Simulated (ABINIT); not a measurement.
# A GW run on GaP (P6_3mc) in ABINIT, with inputs changed

What do changed inputs do to GW on GaP (P6_3mc)?

Method: LDA and many-body steps on it, plane waves, in ABINIT 10.8.3.

### Step 1. Set-up

The structure is hexagonal, space group P6_3mc (No. 186). The conventional cell has a = 3.842 Å, b = 3.842 Å, c = 6.333 Å, α = 90.00°, β = 90.00°, γ = 120.00°. Nearest to Ga lie 4 P at 2.36 to 2.37 Å. Nearest to P lie 4 Ga at 2.36 to 2.37 Å. Farther neighbours are not listed.

As a file:

```cif
data_structure
_symmetry_space_group_name_H-M 'P 1'
_symmetry_Int_Tables_number 1
_cell_length_a 3.8417
_cell_length_b 3.8417
_cell_length_c 6.3329
_cell_angle_alpha 90.000
_cell_angle_beta 90.000
_cell_angle_gamma 120.000
_cell_volume 80.94
loop_
_atom_site_label
_atom_site_type_symbol
_atom_site_fract_x
_atom_site_fract_y
_atom_site_fract_z
_atom_site_occupancy
Ga1 Ga 0.66667 0.33333 0.50005 1
Ga2 Ga 0.33333 0.66667 0.00005 1
P3 P 0.66667 0.33333 0.87395 1
P4 P 0.33333 0.66667 0.37395 1
```

The cell and positions are those that the Materials Project relaxed with its own functionals (PBE, PBE+U or r2SCAN), kept fixed. This is not the form that GaP usually takes at ambient conditions.

### Step 2. Screening, 3×3×2 mesh, 138 bands, screening to 152.4 eV

This step: ABINIT 10.8.3; RPA screening on LDA, plane waves, norm-conserving pseudopotentials.

The RPA dielectric matrix is built and inverted for each q.

Input file run.abi:

```
acell 3*1.0 Angstrom
rprim 
  3.841718884622 -0.000000000005 0.000000000000
  -1.920859442307 3.327026148284 0.000000000000
  0.000000000000 0.000000000000 6.332932730000
ntypat 2
znucl 31 15
natom 4
typat 1 1 2 2
xred 
  0.666666666667 0.333333333333 0.500054490000
  0.333333333333 0.666666666667 0.000054490000
  0.666666666667 0.333333333333 0.873945510000
  0.333333333333 0.666666666667 0.373945510000
pp_dirpath "pseudos"
pseudos "Ga.upf, P.upf"
ecut 45
ngkpt 3 3 2
nshiftk 1
shiftk 0 0 0
kptopt 1
chksymbreak 0
istwfk *1
occopt 1
irdwfk 1
optdriver 3
nband 138
ecuteps 5.6
inclvkb 2
awtr 1
symchi 1
indata_prefix "in"
outdata_prefix "out"
tmpdata_prefix "tmp"
```

Run with:

```console
$ OMP_NUM_THREADS=1 mpirun -n 4 abinit run.abi > log
```

The program printed:

```text
.Version 10.8.3 of ABINIT. v10.8.2 released Aug 2026.

 Symmetries : space group P6_3 m c (#186); Bravais hP (primitive hexag.)
[... echo of the input left out ...]
== DATASET  1 ==================================================================
-   mpi_nproc: 4, omp_nthreads: 1 (-1 if OMP is not activated)

--- !DatasetInfo
iteration_state: {dtset: 1, }
dimensions: {natom: 4, nkpt: 6, mband: 138, nsppol: 1, nspinor: 1, nspden: 1, mpw: 7893, }
cutoff_energies: {ecut:  45.0, pawecutdg:  -1.0, }
electrons: {nelect:   5.20000000E+01, charge:   0.00000000E+00, occopt:   1.00000000E+00, tsmear:   1.00000000E-02, }

 SCREENING: Calculation of the susceptibility and dielectric matrices

 Based on a program developped by R.W. Godby, V. Olevano, G. Onida, and L. Reining.
 Incorporated in ABINIT by V. Olevano, G.-M. Rignanese, and M. Torrent.
.Using double precision arithmetic ; gwpc =  8

[... cell and pseudopotentials left out ...]
--------------------------------------------------------------------------------

 ==== K-mesh for the wavefunctions ====
 Number of points in the irreducible wedge :     6
[... list of points left out ...]
 Together with 12 symmetry operations and time-reversal symmetry
 yields    18 points in the full Brillouin Zone.

 ==== Q-mesh for the screening function ====
 Number of points in the irreducible wedge :     6
[... list of points left out ...]
 Together with 12 symmetry operations and time-reversal symmetry
 yields    18 points in the full Brillouin Zone.

 setmesh: FFT mesh size selected  =    25x   25x   50
          total number of points  =        31250

 vcoul_init : cutoff-mode = AUXILIARY_FUNCTION
 q-points for optical limit:   1
     1)      0.000010    0.000020    0.000030

- screening: taking advantage of time-reversal symmetry
- Maximum band index for partially occupied states nbvw = 26
- Remaining bands to be divided among processors   nbcw = 112
- Number of bands treated by each node ~28

 Number of electrons calculated from density =   52.0000; Expected =   52.0000
 average of density, n =  0.095196
 r_s =    1.3586
 omega_plasma =   29.7622 [eV]

 calculating chi0 at frequencies [eV] :
  1    0.000000E+00    0.000000E+00
  2    0.000000E+00    2.976224E+01

--------------------------------------------------------------------------------
  q-point number  1        q = ( 0.000000, 0.000000, 0.000000) [r.l.u.]
--------------------------------------------------------------------------------
[... chi0 elements left out ...]
 For q-point:  0.000010 0.000020 0.000030
  dielectric constant =  21.6333
  dielectric constant without local fields =  23.6218

  Average fulfillment of the sum rule on Im[epsilon] for q-point    1 :     38.22  [%]
[... wings left out ...]
  q-point number  2        q = ( 0.333333, 0.000000, 0.000000) [r.l.u.]
--------------------------------------------------------------------------------
[... chi0 elements left out ...]
  Average fulfillment of the sum rule on Im[epsilon] for q-point    2 :     40.45  [%]

 [... 4 further q-points ...]
```

Wall time 77 s (4 MPI ranks of Intel Xeon Platinum 8488C (Sapphire Rapids), shared host); peak memory 1.2 GiB; 5.1 min of CPU time.

This step gave:

* ε∞ with local fields, on this mesh, along the program's q direction: 21.63
* the same without local fields: 23.62
* plasma frequency: 29.76 eV
* plane waves in the screening matrix: 337

Local fields lower ε∞ by 8 %. On a Γ-centred mesh this coarse the value itself is usually too large, while a short band sum pulls it down.

### Step 3. Base

The self-energy is evaluated for the states that the input lists, and the levels follow from it, in one-shot runs by the linearised quasiparticle equation.

This step: G0W0 on LDA, plane waves, norm-conserving pseudopotentials.

Changes to run.abi since step 2:

```diff
@@ -25,8 +25,15 @@
 irdwfk 1
-optdriver 3
+optdriver 4
 nband 138
+gwcalctyp 0
+ecutsigx 45
+symsigma 1
+nkptgw 1
+kptgw 
+  0.0000000000 0.0000000000 0.0000000000
+bdgw 
+  25 28
 ecuteps 5.6
-inclvkb 2
-awtr 1
-symchi 1
+irdscr 1
+ppmodel 1
 indata_prefix "in"
```

The program printed:

```text
.Version 10.8.3 of ABINIT. v10.8.2 released Aug 2026.

 Symmetries : space group P6_3 m c (#186); Bravais hP (primitive hexag.)
[... echo of the input left out ...]
== DATASET  1 ==================================================================
-   mpi_nproc: 4, omp_nthreads: 1 (-1 if OMP is not activated)

--- !DatasetInfo
iteration_state: {dtset: 1, }
dimensions: {natom: 4, nkpt: 6, mband: 138, nsppol: 1, nspinor: 1, nspden: 1, mpw: 7893, }
cutoff_energies: {ecut:  45.0, pawecutdg:  -1.0, }
electrons: {nelect:   5.20000000E+01, charge:   0.00000000E+00, occopt:   1.00000000E+00, tsmear:   1.00000000E-02, }

 SIGMA: Calculation of the GW corrections

 Based on a program developped by R.W. Godby, V. Olevano, G. Onida, and L. Reining.
 Incorporated in ABINIT by V. Olevano, G.-M. Rignanese, and M. Torrent.
.Using double precision arithmetic ; gwpc =  8

[... cell and pseudopotentials left out ...]
--------------------------------------------------------------------------------

 ==== K-mesh for the wavefunctions ====
 Number of points in the irreducible wedge :     6
[... list of points left out ...]
 Together with 12 symmetry operations and time-reversal symmetry
 yields    18 points in the full Brillouin Zone.

 ==== Q-mesh for screening function ====
 Number of points in the irreducible wedge :     6
[... list of points left out ...]
 Together with 12 symmetry operations and time-reversal symmetry
 yields    18 points in the full Brillouin Zone.

 vcoul_init : cutoff-mode = AUXILIARY_FUNCTION
 q-points for optical limit:   1
     1)      0.000010    0.000020    0.000030
 setmesh: FFT mesh size selected  =    45x   45x   80
          total number of points  =       162000

 Number of electrons calculated from density =   52.0000; Expected =   52.0000
 average of density, n =  0.095196
 r_s =    1.3586
 omega_plasma =   29.7622 [eV]

 === KS Band Gaps ===
  >>>> For spin  1
   Minimum direct gap =   1.1884 [eV], located at k-point      :   0.0000  0.0000  0.0000
   Fundamental gap    =   1.1884 [eV], Top of valence bands at :   0.0000  0.0000  0.0000
                                       Bottom of conduction at :   0.0000  0.0000  0.0000
 SIGMA fundamental parameters:
 PLASMON POLE MODEL  1
 number of plane-waves for SigmaX                 7825
 number of plane-waves for SigmaC and W            337
 number of plane-waves for wavefunctions          7825
 number of bands                                   138
 number of independent spin polarizations            1
 number of spinorial components                      1
 number of k-points in IBZ                           6
 number of q-points in IBZ                           6
 number of symmetry operations                      12
 number of k-points in BZ                           18
 number of q-points in BZ                           18
 number of frequencies for dSigma/dE                 9
 frequency step for dSigma/dE [eV]                0.25
 number of omega for Sigma on real axis              0
 max omega for Sigma on real axis  [eV]           0.00
 zcut for avoiding poles [eV]                     0.10

 EPSILON^-1 parameters (SCR file):
 dimension of the eps^-1 matrix on file            337
 dimension of the eps^-1 matrix used               337
 number of plane-waves for wavefunctions          7825
 number of bands                                   138
 number of q-points in IBZ                           6
 number of frequencies                               2
 number of real frequencies                          1
 number of imag frequencies                          1

 matrix elements of self-energy operator (all in [eV])

 Perturbative Calculation

--- !SelfEnergy_ee
iteration_state: {dtset: 1, }
kpoint     : [   0.000,    0.000,    0.000, ]
spin       : 1
KS_gap     :    1.188
QP_gap     :    2.199
Delta_QP_KS:    1.010
data: !SigmaeeData |
     Band     E0 <VxcDFT>   SigX SigC(E0)      Z dSigC/dE  Sig(E)    E-E0       E
       25   5.178 -13.249 -15.208   1.462   0.782  -0.279 -13.637  -0.388   4.790
       26   5.178 -13.249 -15.208   1.462   0.782  -0.279 -13.637  -0.388   4.790
       27   6.366 -12.238  -7.446  -4.012   0.797  -0.254 -11.616   0.622   6.988
       28   6.783 -13.132  -8.164  -4.090   0.790  -0.266 -12.439   0.693   7.476

== END DATASET(S) ==============================================================
================================================================================

 -outvars: echo values of variables after computation  --------
           etotal      0.0000000000E+00
            nband         138
             nkpt           6
          spgroup         186
 [... the other variables as echoed above ...]

 Calculation completed.
```

It took 16 s on 4 MPI ranks; peak memory 1.1 GiB.

This step gave:

```yaml
g0w0_gap_on_the_points_computed: 2.198 eV
starting_gap_on_the_mesh: 1.189 eV
k_of_the_valence_top: 0, 0, 0
k_of_the_conduction_bottom: 0, 0, 0
z_at_the_valence_top: 0.782
z_at_the_conduction_bottom: 0.797
least_direct_g0w0_gap_on_the_computed_points: 2.198 eV
```

The gap on the mesh goes from 1.19 eV to 2.20 eV, a correction of +1.01 eV.

### Step 4. Coulomb singularity

Changes to run.abi since step 3:

```diff
@@ -38,2 +38,3 @@
 ppmodel 1
+gw_icutcoul 3
 indata_prefix "in"
```

The program printed:

```text
.Version 10.8.3 of ABINIT. v10.8.2 released Aug 2026.

 Symmetries : space group P6_3 m c (#186); Bravais hP (primitive hexag.)
[... echo of the input left out ...]
== DATASET  1 ==================================================================
-   mpi_nproc: 4, omp_nthreads: 1 (-1 if OMP is not activated)

--- !DatasetInfo
iteration_state: {dtset: 1, }
dimensions: {natom: 4, nkpt: 6, mband: 138, nsppol: 1, nspinor: 1, nspden: 1, mpw: 7893, }
cutoff_energies: {ecut:  45.0, pawecutdg:  -1.0, }
electrons: {nelect:   5.20000000E+01, charge:   0.00000000E+00, occopt:   1.00000000E+00, tsmear:   1.00000000E-02, }

 SIGMA: Calculation of the GW corrections

 Based on a program developped by R.W. Godby, V. Olevano, G. Onida, and L. Reining.
 Incorporated in ABINIT by V. Olevano, G.-M. Rignanese, and M. Torrent.
.Using double precision arithmetic ; gwpc =  8

[... cell and pseudopotentials left out ...]
--------------------------------------------------------------------------------

 ==== K-mesh for the wavefunctions ====
 Number of points in the irreducible wedge :     6
[... list of points left out ...]
 Together with 12 symmetry operations and time-reversal symmetry
 yields    18 points in the full Brillouin Zone.

 ==== Q-mesh for screening function ====
 Number of points in the irreducible wedge :     6
[... list of points left out ...]
 Together with 12 symmetry operations and time-reversal symmetry
 yields    18 points in the full Brillouin Zone.

 vcoul_init : cutoff-mode = CRYSTAL
 q-points for optical limit:   1
     1)      0.000010    0.000020    0.000030
 setmesh: FFT mesh size selected  =    45x   45x   80
          total number of points  =       162000

 Number of electrons calculated from density =   52.0000; Expected =   52.0000
[...]
number of k-points in IBZ                           6
 number of q-points in IBZ                           6
 number of symmetry operations                      12
 number of k-points in BZ                           18
 number of q-points in BZ                           18
 number of frequencies for dSigma/dE                 9
 frequency step for dSigma/dE [eV]                0.25
 number of omega for Sigma on real axis              0
 max omega for Sigma on real axis  [eV]           0.00
 zcut for avoiding poles [eV]                     0.10

 EPSILON^-1 parameters (SCR file):
 dimension of the eps^-1 matrix on file            337
 dimension of the eps^-1 matrix used               337
 number of plane-waves for wavefunctions          7825
 number of bands                                   138
 number of q-points in IBZ                           6
 number of frequencies                               2
 number of real frequencies                          1
 number of imag frequencies                          1

 matrix elements of self-energy operator (all in [eV])

 Perturbative Calculation

--- !SelfEnergy_ee
iteration_state: {dtset: 1, }
kpoint     : [   0.000,    0.000,    0.000, ]
spin       : 1
KS_gap     :    1.188
QP_gap     :    2.197
Delta_QP_KS:    1.008
data: !SigmaeeData |
     Band     E0 <VxcDFT>   SigX SigC(E0)      Z dSigC/dE  Sig(E)    E-E0       E
       25   5.178 -13.249 -14.969   1.348   0.785  -0.273 -13.541  -0.292   4.886
       26   5.178 -13.249 -14.969   1.348   0.785  -0.273 -13.541  -0.292   4.886
       27   6.366 -12.238  -7.446  -3.898   0.801  -0.248 -11.522   0.716   7.083
       28   6.783 -13.132  -8.164  -3.976   0.794  -0.260 -12.345   0.787   7.570

== END DATASET(S) ==============================================================
================================================================================

 -outvars: echo values of variables after computation  --------
           etotal      0.0000000000E+00
            nband         138
             nkpt           6
          spgroup         186
 [... the other variables as echoed above ...]

 Calculation completed.
```

Wall time 16 s (4 MPI ranks); peak memory 1.1 GiB.

Numbers from this step:

```yaml
g0w0_gap_on_the_points_computed: 2.197 eV
starting_gap_on_the_mesh: 1.189 eV
k_of_the_valence_top: 0, 0, 0
k_of_the_conduction_bottom: 0, 0, 0
z_at_the_valence_top: 0.785
z_at_the_conduction_bottom: 0.801
least_direct_g0w0_gap_on_the_computed_points: 2.197 eV
```

Against G0W0 in ABINIT (3×3×2 mesh, 138 bands, screening to 152.4 eV, Godby-Needs plasmon pole), the gap moves by −0.001 eV.

### Step 5. The runs together

Times are wall times on 4 MPI ranks of Intel Xeon Platinum 8488C (Sapphire Rapids), shared host, good to a factor of about two. A run's time includes the screening step that it read.

```
                run   mesh  bands  screening cutoff (eV)  DFT gap (eV)  gap on the mesh (eV)  direct (eV)  ε∞ used  time
               base  3×3×2    138                  152.4         1.189                 2.198        2.198    21.63  93 s
Coulomb singularity  3×3×2    138                  152.4         1.189                 2.197        2.197    21.63  93 s
```

### Step 6. Results

```json
{
  "base": "2.198 eV",
  "Coulomb singularity": "2.197 eV",
  "known limits": "not at the basis limit; no spin-orbit coupling; coarse k mesh"
}
```

What this shows: Coulomb singularity: −0.001 eV against base (keys changed: gw_icutcoul). Bands and cutoff are finite, so the gap is not at the basis limit. The miss can reach some tenths of an eV and take either sign; the mesh is an error of its own. In the G0W0 runs levels were corrected at 1 k point alone, so a gap called «on the mesh» is the least over those, and an edge elsewhere would be missed. The 3×3×2 mesh is coarse for this cell, which bears on the long-range parts of exchange and screening. The many-body steps are scalar-relativistic: spin-orbit coupling is not in them.

[Paths, hosts, dates, memory and timing lines, banners, echoed tables and standing remarks are left out of the program output.]

[Logs are printed without paths, hosts, clocks, repeated set-up lines and the standing remarks that a program may print on its own settings, such as how far it seeks lower states.]

[Runs of the session that timed out or met a known fault of the program may be left out.]

[Hosts, paths, dates, database ids (printed as entryN), source tags and the programs' standing remarks are cut or masked in the printed files.]

[G0W0 gaps are taken among the corrected bands and points alone; a level outside them can change the order at an edge.]

[Where the unnamed code stands beside ABINIT at settings called matched, ABINIT's density can come from a denser mesh and the files from another edition; pairs whose starting gaps differed by over 0.03 eV were left out, so agreement reads better than it is.]
